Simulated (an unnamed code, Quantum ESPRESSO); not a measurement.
# AgBr (F-43m): Raman and infrared activity, part 3 of 3

Wanted: vibrational spectra of AgBr (F-43m) from linear and non-linear response.

Quantum ESPRESSO 8.0 development, patched; DFT LDA, scalar-relativistic, plane waves, PseudoDojo norm-conserving pseudopotentials.

So far. Step 6 (Linear response at Γ): The acoustic modes at Γ come out as far as 0.9 cm⁻¹ from zero, where they should vanish, a small numerical error; the Born charges miss their sum rule by 0.051 e, too much: mesh or cutoff is short for the field response. Step 7 (Modes with the sum rule): The rule moves no optical mode by more than 0.1 cm⁻¹. The relaxed cell has a = 6.020 Å (conventional setting).

## Step 8: Sum rules set otherwise: a sum rule for molecules or wires on a crystal

This rule also removes rotations, which suits wires and not a crystal; it is tried to see the harm.

dynmat.in

```
&input
   fildyn = 'g.dyn'
   asr = 'one-dim'
   fileig = 'dynmat.eig'
   lperm = .true.
/
```

Launch:

```sh
$ dynmat.x -in dynmat.in > dynmat.out
```

Log:

```text
[banner, memory and clock lines left out]
Program DYNMAT v.8.0dev

     Reading Dynamical Matrix from file g.dyn
     ...Force constants read
     ...epsilon and Z* read
     ...Raman cross sections read
asr rotation axis in 1D system=    3
     For the rotational sum rules    1 atoms are taken in another cell, next to their neighbours
     Acoustic Sum Rule: || Z*(ASR) - Z*(orig)|| =    6.273943E-02
     Acoustic Sum Rule: ||dyn(ASR) - dyn(orig)||=    1.164921E-01
     Message from routine dynmat:
     WARNING: the charges keep any dipole. Ignore the strengths of the modes set to zero; with q typed a rigid rotation may get a frequency
     A direction for q was not specified:TO-LO splitting will be absent

     Polarizability (A^3 units)
     multiply by 0.302960 for Clausius-Mossotti correction (not under assume_isolated = 'mt')
        29.957886   -0.000000   -0.000000
        -0.000000   29.957886   -0.000000
         0.000000   -0.000000   29.957886

     IR activities are in (D/A)^2/amu units
     Raman activities are in A^4/amu units
     multiply Raman by 0.008424 for Clausius-Mossotti correction (not under assume_isolated = 'mt')

# mode   [cm-1]    [THz]      IR          Raman   depol.fact
    1     -0.00   -0.0000    0.1631        29.9751    0.7500
    2      0.00    0.0000    0.0346         6.3477    0.7500
    3      0.00    0.0000    0.0000         0.0005    0.7500
    4      0.00    0.0000    0.8409       155.6998    0.7500
    5    129.48    3.8818    1.0386       192.0216    0.7500
    6    129.48    3.8818    1.0386       192.0216    0.7500

Electronic dielectric permittivity tensor (relative, adimensional)
         7.902304   -0.000000   -0.000000
        -0.000000    7.902304   -0.000000
         0.000000   -0.000000    7.902304

 ... with zone-center polar mode contributions
         9.113537   -1.211233    0.000000
        -1.211233    9.113537    0.000000
         0.000000    0.000000   10.324770
```

Hardware: 1 thread of Arm Neoverse V1, shared host.

The program raised no error, yet the settings are not those of a careful run.

The fault: a sum rule for molecules or wires on a crystal; 1 optical mode is projected out to zero frequency, as if it were a rotation, and the static dielectric tensor is spoilt.

For a crystal the rule has to be 'simple' or 'crystal'.

Zone-centre frequencies as printed; negative means imaginary. Modes:

```
mode  frequency (cm⁻¹)
   1                 0
   2                 0
   3                 0
   4                 0
   5             129.5
   6             129.5
```

## Step 9: Modes along a direction of q (1 0 0)

A longitudinal polar mode sets up a macroscopic field that stiffens it; the term hangs on the direction from which q goes to zero.

dynmat.in

```
&input
   fildyn = 'g.dyn'
   asr = 'simple'
   fileig = 'dynmat.eig'
   q(1) = 1.0
   q(2) = 0.0
   q(3) = 0.0
/
```

Launch:

```sh
$ dynmat.x -in dynmat.in > dynmat.out
```

Log:

```text
[banner, memory and clock lines left out]
Program DYNMAT v.8.0dev

     Reading Dynamical Matrix from file g.dyn
     ...Force constants read
     ...epsilon and Z* read
     ...Raman cross sections read

     Polarizability (A^3 units)
     multiply by 0.302960 for Clausius-Mossotti correction (not under assume_isolated = 'mt')
        29.957886   -0.000000   -0.000000
        -0.000000   29.957886   -0.000000
         0.000000   -0.000000   29.957886

     IR activities are in (D/A)^2/amu units
     Raman activities are in A^4/amu units
     multiply Raman by 0.008424 for Clausius-Mossotti correction (not under assume_isolated = 'mt')

# mode   [cm-1]    [THz]      IR          Raman   depol.fact
    1     -0.00   -0.0000    0.0000         0.0005    0.7500
    2     -0.00   -0.0000    0.0000         0.0005    0.7500
    3      0.00    0.0000    0.0000         0.0005    0.7500
    4    129.48    3.8817    1.0386       192.0216    0.7500
    5    129.48    3.8817    1.0386       192.0216    0.7500
    6    148.00    4.4369    1.0386       192.0216    0.7500
```

This step gave:

```yaml
highest_mode_moved_by_the_lo_to_term: 148 cm⁻¹
```

Zone-centre frequencies as printed; negative means imaginary. Modes:

| mode | frequency (cm⁻¹) |
| --- | --- |
| 1 | 0 |
| 2 | 0 |
| 3 | 0 |
| 4 | 129.5 |
| 5 | 129.5 |
| 6 | 148 |

The field moves one mode, from 130 to 148 cm⁻¹; the others stay.

## Step 10: A second program

A second program on the same cell, potentials, cutoff and meshes tests the implementation of the phonon response, not its convergence. Its field response is summed in its own way. Its k mesh is centred on Γ.

This step: DFT LDA, scalar-relativistic, plane waves, PseudoDojo norm-conserving pseudopotentials (unnamed code).

input.yaml

```yaml
crystal:
  lattice:
    - [-3.009994143, 0.0, 3.009994143]
    - [0.0, 3.009994143, 3.009994143]
    - [-3.009994143, 3.009994143, 0.0]
  atoms:
    - { symbol: Ag, position: [0.0, 0.0, 0.0] }
    - { symbol: Br, position: [0.75, 0.75, 0.75] }
kpoints:
  mp_grid: { grid: [6, 6, 6] }
hamiltonian:
  xc: lda
  pseudopotentials: { kind: nc, accuracy: standard }
scf:
  occupations: { method: fixed }
output:
  eigenvalues: true
basis:
  ecutwfc: 1061.244
phonons:
  method: dfpt
  dielectric: true
  rigid_motions: translations
  raman: true
```

Launch:

```sh
$ dft run input.yaml --threads 4 --pin off --max-ram 8192MiB --backend cpu --events-out ev --progress --plain --runs-dir out
```

Log:

```text
Warning: basis.ecutwfc = 1061.244 eV is below the records' recommended 1170.089609 eV, and the density's cutoff is lower with it unless basis.ecutrho_ratio is high enough to keep the records' density cutoff: compare with a run at a higher cutoff
Engine: dft, aarch64-unknown-linux-gnu
Pseudopotentials: kind: nc
Pseudopotential: Ag, nc, valence charge 19, recommended cutoff 1170.089609 eV (normal), Ag.nc.paw (PseudoDojo's, or run here from an input of PseudoDojo's; its table is named by hamiltonian.pseudopotentials.accuracy)
Pseudopotential: Br, nc, valence charge 7, recommended cutoff 598.650497 eV (normal), Br.nc.paw (PseudoDojo's, or run here from an input of PseudoDojo's; its table is named by hamiltonian.pseudopotentials.accuracy)
Functional definition: SPW92
  exchange = slater_x
  correlation = pw_c
Crystal: 2 atoms, lattice volume = 54.541 Å³
Basis set: ecut = 1061.244 eV, 4279 PW (Γ), exchange–correlation on 96×96×96 points (8 copies of the dense FFT grid, shifted against one another)
Bands: 17, of which v1, the nominal top of the filled ones, is band 13 counted from 1 (12 counted from 0)
Symmetry: 24 space group operations
k-points: 46 of 216 (irreducible under 4 space group operations, time reversal used)
Non-local potential: Ag, projectors of the file, l = 0: 2, l = 1: 2, l = 2: 2
Non-local potential: Br, projectors of the file, l = 0: 2, l = 1: 2, l = 2: 2
Initial density: superposition of atomic densities (chi_scale 0.1, normalization cell, long waves kept (reshape's long-wave potential 0.00 eV rms))
Initial wavefunctions: pseudopotential atomic-orbital guess
Functional: x = slater, c = lda
SCF iter   1: F=—  HF=-4647.690480 eV  |F-HF|=—  |Δ(HF+E_count)|=         —  Δρ=4.37e-2  dr2=1.25e0  ethr=3.10e-3  ⟨swp⟩=5.9  Hψ=3602  notcnv=0  defer=83
preconditioner: auto → none  [insulator: Δε(μ)=0.791 eV  Ē_g=11.063 eV  n_scr=14 (ndim 8)  ℏωp=21.3 eV  f_vac=0.124  ε∞_Penn≈4.7]
SCF iter   2: F=—  HF=-4647.377126 eV  |F-HF|=—  |Δ(HF+E_count)|=   3.13e-1  Δρ=2.56e-2  dr2=3.20e-1  ethr=3.10e-3  ⟨swp⟩=3.5  Hψ=1975  notcnv=0  defer=90
SCF iter   3: F=—  HF=-4647.283971 eV  |F-HF|=—  |Δ(HF+E_count)|=   9.32e-2  Δρ=4.33e-3  dr2=5.45e-3  ethr=1.23e-3  ⟨swp⟩=2.8  Hψ=1535  notcnv=0  defer=92
SCF iter   4: F=—  HF=-4647.282700 eV  |F-HF|=—  |Δ(HF+E_count)|=   1.27e-3  Δρ=1.33e-3  dr2=3.33e-4  ethr=2.10e-5  ⟨swp⟩=2.0  Hψ=1403  notcnv=0  defer=90
SCF iter   5: F=—  HF=-4647.282649 eV  |F-HF|=—  |Δ(HF+E_count)|=   5.16e-5  Δρ=2.27e-4  dr2=1.23e-5  ethr=1.28e-6  ⟨swp⟩=2.3  Hψ=1390  notcnv=0  defer=90
SCF iter   6: F=—  HF=-4647.282648 eV  |F-HF|=—  |Δ(HF+E_count)|=   5.47e-7  Δρ=4.90e-5  dr2=1.05e-6  ethr=4.73e-8  ⟨swp⟩=2.0  Hψ=1147  notcnv=0  defer=39
SCF iter   7: F=—  HF=-4647.282512 eV  |F-HF|=—  |Δ(HF+E_count)|=   1.36e-4  Δρ=8.11e-6  dr2=3.06e-8  ethr=4.05e-9  ⟨swp⟩=2.0  Hψ=1260  notcnv=0
SCF iter   8: F=-4647.282512 eV  HF=-4647.282512 eV  |F-HF|=1.82e-11  |Δ(HF+E_count)|=   9.47e-9  Δρ=3.63e-7  dr2=4.58e-11  ethr=1.00e-12  ⟨swp⟩=9.3  Hψ=6377  notcnv=0
SCF 1 converged in 8 iterations: F = -4647.282512 eV  dr2 = 4.58e-11
NSCF: frozen V_eff on 3 k-points
DFPT response loops at Γ: preconditioner auto → none (the input reference at scf.mixing.eps_inf says where Resta's filter doesn't serve); β = 0.50; Broyden in place of MSR1
── the response to a field inside a basis, on 8×8×8 k-points: an SCF that follows is theirs, and a resumed run solves both again ──
Bands: 14, of which v1, the nominal top of the filled ones, is band 13 counted from 1 (12 counted from 0)
k-points: 60
Initial density: handed on by an earlier stage of this run
Initial wavefunctions: pseudopotential atomic-orbital guess (no wavefunctions were taken with the density)
Eigensolver: Dense (60 Hₖ)
SCF iter   1: F=—  HF=-4647.281753 eV  |F-HF|=—  |Δ(HF+E_count)|=         —  Δρ=2.32e-4  dr2=6.06e-6  ethr=1.00e-1
preconditioner: auto → none  [insulator: Δε(μ)=0.696 eV  Ē_g=8.087 eV  n_scr=14 (ndim 8)  ℏωp=21.3 eV  f_vac=0.149  ε∞_Penn≈8.0]
SCF iter   2: F=—  HF=-4647.281751 eV  |F-HF|=—  |Δ(HF+E_count)|=   1.19e-6  Δρ=1.07e-4  dr2=7.16e-7  ethr=2.33e-8
SCF iter   3: F=—  HF=-4647.281752 eV  |F-HF|=—  |Δ(HF+E_count)|=   2.19e-8  Δρ=3.44e-5  dr2=1.38e-7  ethr=2.75e-9
SCF iter   4: F=—  HF=-4647.281752 eV  |F-HF|=—  |Δ(HF+E_count)|=   1.11e-8  Δρ=1.05e-5  dr2=2.10e-8  ethr=5.31e-10
SCF iter   5: F=—  HF=-4647.281752 eV  |F-HF|=—  |Δ(HF+E_count)|=   3.75e-9  Δρ=3.04e-6  dr2=5.35e-10  ethr=8.08e-11
SCF iter   6: F=-4647.281752 eV  HF=-4647.281752 eV  |F-HF|=1.82e-12  |Δ(HF+E_count)|=  1.41e-10  Δρ=2.46e-7  dr2=3.10e-12  ethr=2.06e-12
SCF 1 converged in 6 iterations: F = -4647.281752 eV  dr2 = 3.10e-12
DFPT response loops at Γ: mixed as the last ones told, above
DFPT response loops at Γ: mixed as the last ones told, above
WARN: field response: ε∞ stands inside a basis, on 8×8×8 points; the force constants stand on the 6×6×6 k-mesh, whose period is 11.25 times the interband length at k = (0.0000, 0.0000, 0.0000), direct gap 0.671 eV, under 14: take them and everything formed from them as unconverged, and compare with a denser kpoints.mp_grid
SCF converged after 8 iterations
Free energy (F): -4647.282512 eV
Harris-Foulkes:  -4647.282512 eV  (|F-HF|=1.82e-11)
Internal energy: -4647.282512 eV  (E = F + TS)
E sigma→0 (E₀):  -4647.282512 eV
Fermi energy:    6.183348 eV
--- Per-component energies (eV) ---
  E_band       = -419.914042
  E_kinetic    = 1565.658628
  E_local      = -4523.190262  (includes V_loc(G=0)·N_el)
  E_nonlocal   = -2.292513
  E_hartree    = 1583.648366
  E_xc         = -767.778008
  E_vxc        = -627.386412  (∫ρ·V_xc dr)
  E_ewald      = -2503.328723
  E_smearing   = -0.000000  (= −TS)
  E_closure    = -0.000000  (closes the sum)
  Σ components = -4647.282512   (vs F -4647.282512, Δ=0.00e0)
--- Band table (eV; the first three rows and the last of 46) ---
  k-point 0: bands = [... 9 lower, 3.3022, 6.1833, 6.1833, 6.1833, 6.8542, 13.1424, 13.1424, 13.1424]
  k-point 1: bands = [... 9 lower, 3.2950, 5.1988, 6.0014, 6.0014, 7.8990, 12.5648, 13.4248, 13.4248]
  k-point 2: bands = [... 9 lower, 3.3217, 4.0371, 5.6244, 5.6244, 8.9139, 12.5106, 13.6536, 13.6536]
  k-point 45: bands = [... 9 lower, 3.4577, 3.7908, 4.3443, 4.3443, 10.0283, 10.9917, 14.6281, 16.6766]
--- Phonons (Γ-DFPT): 2 representative perturbations + reference, on 46 of 216 k-points (Σ response iterations 6) ---
  k mesh reduced under 4 symmetry operations, with k and −k counted as one. Each operation leaves every solved perturbation unchanged. A smaller set is not considered because the run solves the response to a homogeneous field
  ASR residual: 2.719e-4 → 0.000e0 eV/Å²; symmetrization residual: 4.574e-7 eV/Å²
  ASR residual per site (eV/Å²): 2.42e-5 2.72e-4
  Γ frequencies (cm⁻¹): 0.00 0.00 0.00 129.50 129.50 129.50
  ε∞ (high-frequency dielectric tensor):
        5.520896    -0.000000     0.000000
       -0.000000     5.520896     0.000000
        0.000000     0.000000     5.520896
  ε⁰ (static dielectric tensor: ions relaxed, cell fixed):
        7.435758    -0.000000     0.000000
       -0.000000     7.435758     0.000000
        0.000000     0.000000     7.435758
  ε⁰ − ε∞ (ionic part):
        1.914862    -0.000000     0.000000
       -0.000000     1.914862     0.000000
        0.000000     0.000000     1.914862
  softest optical mode at Γ: 129.50 cm⁻¹; the repairs (sum rule, projections) moved no ω² at Γ by more than (0.97 cm⁻¹)²
  Born effective charges Z* (e; rows j = field, columns β = displacement):
    site 0:
         1.27819   -0.00000    0.00000
        -0.00000    1.27819   -0.00000
         0.00000   -0.00000    1.27819
    site 1:
        -1.27819    0.00000   -0.00000
         0.00000   -1.27819    0.00000
        -0.00000    0.00000   -1.27819
  Z* charge neutrality: 1.268e-3 e pre-enforcement
  solved inside a basis spanned on kpoints, on 8×8×8 k-points transformed towards the longest dipole: ε∞ is read to err by 1.5e-2, Z* by 2.1e-2 e (field_mesh: kpoints solves on kpoints); Z* is corrected for what the basis lacks
  Raman tensors (in the event stream and the table raman_tensors.tsv): an entry may err by 1.2e-2 Å², one of the second-order susceptibility by 1.0e-1 pm/V (basis, points and sum rule); their sum over the sites missed zero by 1.981e-4 Å² ahead of its enforcement
  optical modes at Γ without the LO–TO term, one row a degenerate level:
      ω (cm⁻¹)  modes    IR ((D/Å)²/amu)  static Raman (Å⁴/amu)  depolarisation
        129.50      3             2.4635               252.3389           0.750
  optical modes at Γ + LO–TO along q̂ = [1.0000, 0.0000, 0.0000]:
      ω (cm⁻¹)  modes    IR ((D/Å)²/amu)  static Raman (Å⁴/amu)  depolarisation
        129.50      2             1.6423               168.2259           0.750
        150.29      1             0.8212               208.8418           0.750
  optical modes at Γ + LO–TO along q̂ = [0.0000, 1.0000, 0.0000]:
      ω (cm⁻¹)  modes    IR ((D/Å)²/amu)  static Raman (Å⁴/amu)  depolarisation
        129.50      2             1.6423               168.2259           0.750
        150.29      1             0.8212               208.8418           0.750
  optical modes at Γ + LO–TO along q̂ = [0.0000, 0.0000, 1.0000]:
      ω (cm⁻¹)  modes    IR ((D/Å)²/amu)  static Raman (Å⁴/amu)  depolarisation
        129.50      2             1.6423               168.2259           0.750
        150.29      1             0.8212               208.8418           0.750
```

Elapsed: 2 min, on 4 threads; peak memory 1.3 GiB.

Read from the output:

- sum-rule residual before enforcement: 2.72e-4 eV/Å²
- miss of the charge sum rule: 0.001268 e
- estimated error of the dielectric tensor: 0.01468
- estimated error of the Born charges: 0.02086 e
- mean high-frequency dielectric constant: 5.521
- largest Born charge in size (third of the trace): 1.278 e
- mean static dielectric constant: 7.436
- highest mode moved by the LO-TO term: 150.3 cm⁻¹

Transverse modes. Infrared lines, with heights relative to the strongest:

| position (cm⁻¹) | label | IR intensity ((D/Å)²/amu), degenerate modes summed, relative |
| --- | --- | --- |
| 130 | T2 | 100 |

Activity x (w_L - w)^4 (n + 1)/w, 532 nm, 300 K. Lines of the Raman spectrum (strongest = 100):

```
position (cm⁻¹)  label  Stokes intensity, strongest 100
            130     T2                              100
```

The log warns that the force constants on this k mesh are to be taken as unconverged.

## Step 11: Side by side: QE PseudoDojo and the unnamed code, PseudoDojo

Numbers from this step:

| Property | Result |
| --- | --- |
| root-mean-square difference | 0.02 cm⁻¹ |
| largest difference | 0.02 cm⁻¹ |

Frequencies side by side, by row:

```
q (reciprocal lattice)  mode  QE PseudoDojo (cm⁻¹)  unnamed, PseudoDojo (cm⁻¹)
                 0 0 0     1                     0                          0
                 0 0 0     2                     0                          0
                 0 0 0     3                     0                          0
                 0 0 0     4                 129.5                      129.5
                 0 0 0     5                 129.5                      129.5
                 0 0 0     6                 129.5                      129.5
```

The two runs side by side. Further quantities:

| quantity | QE PseudoDojo | unnamed code, PseudoDojo |
| --- | --- | --- |
| mean ε∞ | 7.902 | 5.521 |
| largest Born charge in size (e; the first before, the second after the charge sum rule) | 1.463 | 1.278 |
| summed IR intensity ((D/Å)²/amu) | 3.116 | 2.463 |
| summed Raman activity (Å⁴/amu) | 576.1 | 252.3 |

At the zone centre the largest difference (acoustic modes at Γ apart) is 0.02 % of the highest mode; the summed Raman activity differs by 128 %.

## Step 12: Outcome

- space group after relaxation: F-43m
- volume per atom: 27.3 Å³
- gap on the k-mesh: 0.671 eV
- highest optical zone-centre mode (no LO-TO term): 129.5 cm⁻¹
- highest mode moved by the LO-TO term (probably not converged in the k mesh): 148 cm⁻¹
- mean high-frequency dielectric constant (probably not converged in the k mesh): 7.90
- largest Born charge in size (third of the trace) (probably not converged in the k mesh): 1.46 e
- mean static dielectric constant (probably not converged in the k mesh): 10.3
- imaginary optical modes at the zone centre (no q mesh in this session): none
- largest difference from the unnamed code, PseudoDojo: 0.02 cm⁻¹

The largest Raman activity of AgBr (F-43m) lies at 129 cm⁻¹ and the strongest infrared line at 129 cm⁻¹ (transverse modes). At the LDA level the optical modes of AgBr (F-43m) at the zone centre (no LO-TO term) lie at 129 cm⁻¹. Along the directions run, the highest mode that the macroscopic field moves lies at 148 cm⁻¹. Lattice motion raises the mean dielectric constant from 7.902 to 10.32. The Born charges miss their sum rule by 0.051 e, a sign that the k mesh or the cutoff is short for the field response. The Raman intensities rest on static tensors of the transverse modes; green light lies near or above this gap, where resonance changes them. ε∞, the Born charges and what follows from them are probably not converged in the k mesh. The Lyddane-Sachs-Teller relation holds: (ωLO/ωTO)² is 1.31 and ε₀/ε∞ is 1.31. QE PseudoDojo and the unnamed code, PseudoDojo agree to 0.02 cm⁻¹ (0.02 % of the highest mode compared) on all solved modes but the acoustic ones at Γ, without the LO-TO term. The highest LO mode, which hangs on the field response, is 148 against 150 cm⁻¹. The mean ε∞ is 7.902 against 5.521: the first is summed on the ground state's k mesh, while the unnamed code refines the mesh of its field response. These are harmonic frequencies at zero temperature: anharmonic shifts and linewidths and thermal expansion are left out. The relaxation ran at 78 Ry, under the 86 Ry recommended for these files; the stress of so short a basis can leave the cell about one per cent too small. The unnamed code warns that the cutoff lies 9 % under the one recommended for these files; agreement at one cutoff is not convergence. The unnamed code's log warns that force constants on this k mesh are to be taken as unconverged, an error that the frequencies of both programs share. The build is a development version in which the Raman tensors of release 7.5 are mended; dynmat.x leaves out the electro-optic term of LO lines. The structure comes from a database and need not be the phase that is stable at ambient conditions.

[Host names and launcher messages were left out of these logs when they were recorded.]

[Logs are printed without paths, hosts, clocks, repeated set-up lines and the standing remarks that a program may print on its own settings, such as how far it seeks lower states.]

[Hosts, paths, dates, database ids (printed as entryN), source tags and the programs' standing remarks are cut or masked in the printed files.]
